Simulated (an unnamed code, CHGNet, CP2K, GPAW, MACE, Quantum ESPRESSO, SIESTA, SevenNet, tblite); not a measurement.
# What went wrong? SIESTA on CuH2SeO5 (P-1) (72 atoms)

Program: SIESTA 5.4.2, a calculation on a cell of 8 Cu, 16 H, 8 Se and 40 O, 10.7 Å³ an atom.

Contents of input.fdf:

```
SystemLabel cell
NumberOfAtoms 72
NumberOfSpecies 4
%block ChemicalSpeciesLabel
  1 29 Cu
  2 1 H
  3 34 Se
  4 8 O
%endblock ChemicalSpeciesLabel
LatticeConstant 1.0 Ang
%block LatticeVectors
  10.25060 0.00000 0.00000
  -1.37915 10.95553 0.00000
  -2.12233 -2.09052 6.84352
%endblock LatticeVectors
PAO.BasisSize DZP
PAO.EnergyShift 0.01 Ry
XC.Functional GGA
XC.Authors PBE
MeshCutoff 500 Ry
%block kgrid_Monkhorst_Pack
  1 0 0 0.0
  0 1 0 0.0
  0 0 1 0.0
%endblock kgrid_Monkhorst_Pack
SolutionMethod diagon
OccupationFunction FD
ElectronicTemperature 580 K
SCF.Mixer.Method Linear
SCF.Mixer.Weight 0.9
SCF.Mixer.History 1
SCF.Mix Hamiltonian
MaxSCFIterations 60
SCF.DM.Tolerance 1e-04
SCF.H.Tolerance 1.0e-3 eV
WriteForces T
Write.HirshfeldPop T
Write.VoronoiPop T
Write.DM F
Write.H F
XML.Write F
AtomicCoordinatesFormat Fractional
%block AtomicCoordinatesAndAtomicSpecies
  0.99268 0.24817 0.99933 1
  0.26290 0.00907 0.51847 1
  0.26603 0.34929 0.18290 2
  0.23046 0.16022 0.81121 2
  0.19844 0.23586 0.27128 2
  0.29430 0.26582 0.72895 2
  0.03485 0.43522 0.72781 3
  0.47455 0.07366 0.27520 3
  0.19433 0.30711 0.20872 4
  0.31683 0.18584 0.79256 4
[... 58 atom lines left out ...]
  0.64104 0.60080 0.35769 4
  0.85626 0.89837 0.64905 4
  0.59291 0.90487 0.55791 4
  0.89818 0.58950 0.46259 4
%endblock AtomicCoordinatesAndAtomicSpecies
```

Launch:

```console
> OMP_NUM_THREADS=1 mpirun -np 2 siesta < input.fdf > output.txt
```

What it wrote:

```text
Version         : 5.4.2
reinit: System Name:
reinit: System Label: cell
initatom: Reading input for the pseudopotentials and atomic orbitals ----------
Species number:   1 Atomic number:   29 Label: Cu
Species number:   2 Atomic number:    1 Label: H
Species number:   3 Atomic number:   34 Label: Se
Species number:   4 Atomic number:    8 Label: O
Ground state valence configuration (from tables):   4s01  4p00  3d10  4f00
Ground state valence configuration (from tables):   1s01  2p00  3d00  4f00
Ground state valence configuration (from tables):   4s02  4p04  4d00  4f00
Ground state valence configuration (from tables):   2s02  2p04  3d00  4f00
---- Processing specs for species: Cu
GGA--PBE XC_GGA_X_PBE--XC_GGA_C_PBE pb
Semicore shell(s) with  8 electrons included in the valence for Cu
---- Processing specs for species: H
GGA--PBE XC_GGA_X_PBE--XC_GGA_C_PBE pb
---- Processing specs for species: Se
GGA--PBE XC_GGA_X_PBE--XC_GGA_C_PBE pb
Semicore shell(s) with 10 electrons included in the valence for Se
---- Processing specs for species: O
GGA--PBE XC_GGA_X_PBE--XC_GGA_C_PBE pb
[... lines left out ...]
Total number of electrons:   536.000000
[... lines left out ...]
siesta: k-points from Monkhorst-Pack grid
siesta: k-cutoff (effective) =     3.732 Ang
siesta: k-point supercell and displacements
siesta: k-grid:     1     0     0      0.000
siesta: k-grid:     0     1     0      0.000
siesta: k-grid:     0     0     1      0.000
                     ====================================
                        Single-point calculation
                     ====================================
outcell: Unit cell vectors (Ang):
       10.250600    0.000000    0.000000
       -1.379150   10.955530    0.000000
       -2.122330   -2.090520    6.843520
outcell: Cell vector modules (Ang)   :   10.250600   11.041997    7.463801
outcell: Cell angles (23,13,12) (deg):    104.0270    106.5200     97.1750
outcell: Cell volume (Ang**3)        :    768.5325
Gamma-point calculation with interaction between periodic images
Gamma-point calculation with interaction between periodic images
Some features might not work optimally:
Some features might not work optimally:
e.g. DM initialization from atomic data
e.g. DM initialization from atomic data
new_DM -- step:     1
Initializing Density Matrix...
Attempting to read DM from file... Failed...
DM filled with atomic data:
InitMesh: MESH = 144 x 144 x 96 = 1990656
InitMesh: Mesh cutoff (required, used) =   500.000   522.042 Ry
stepf: Fermi-Dirac step function
        iscf     Eharris(eV)        E_KS(eV)     FreeEng(eV)     dDmax    Ef(eV) dHmax(eV)
   scf:    1   -79849.285301   -83889.539491   -83890.210686  1.541174  1.781733116.342187
   scf:    2   -69923.056495   -81197.380424   -81197.519330 10.313255 -0.088570195.473552
   scf:    3    12508.105500   -55938.254207   -55938.484677 17.578793 -3.200878481.942560
   scf:    4   137916.225478   -22211.588239   -22211.658701147.982873-28.202669656.054300
   scf:    5   287959.385958    16043.829243    16043.738042147.662589-75.402404917.960576
   scf:    6   381841.225671    36703.046516    36703.046508258.638410********************
   scf:    7   426533.960993    40341.976556    40341.969177259.300992********************
   scf:    8   597352.123439    84909.025448    84909.022379324.583444********************
[...]
scf:   59   600698.004242    73546.751213    73546.751202184.518680********************
   scf:   60   598273.658832    72743.230537    72743.229733184.518680********************
SCF_NOT_CONV: SCF did not converge in maximum number of steps (required).
SCF_NOT_CONV: SCF did not converge in maximum number of steps (required).
Geom step, scf iteration, dDmax, dHmax:    0    60    184.518680   100.545192
Geom step, scf iteration, dDmax, dHmax:    0    60    184.518680   100.545192
ABNORMAL_TERMINATION
ABNORMAL_TERMINATION
Stopping Program from Node:    0
Stopping Program from Node:    0
ABNORMAL_TERMINATION
ABNORMAL_TERMINATION
Stopping Program from Node:    1
Stopping Program from Node:    1
```

It took 3.5 min on 2 MPI ranks of Arm Neoverse V2, shared host; peak memory 1.2 GiB.

Banners, paths, timers and routine set-up lines are dropped from the logs unmarked, and long logs keep their key lines alone; longer cuts are marked.

Why should this run not be trusted?

Mixing far too strong: mixing weight 0.9 and mixer Linear. The sound run has mixing weight 0.05.

The run ended unconverged.

[Also dropped from logs without a mark: logging warnings of Python, and SIESTA's first energy breakdown and zero terms.]

[Logs are printed without paths, hosts, clocks, repeated set-up lines and the standing remarks that a program may print on its own settings, such as how far it seeks lower states.]

[Hosts, paths, dates, database ids (printed as entryN), source tags and the programs' standing remarks are cut or masked in the printed files.]

[This study's Quantum ESPRESSO runs used version 7.5.]
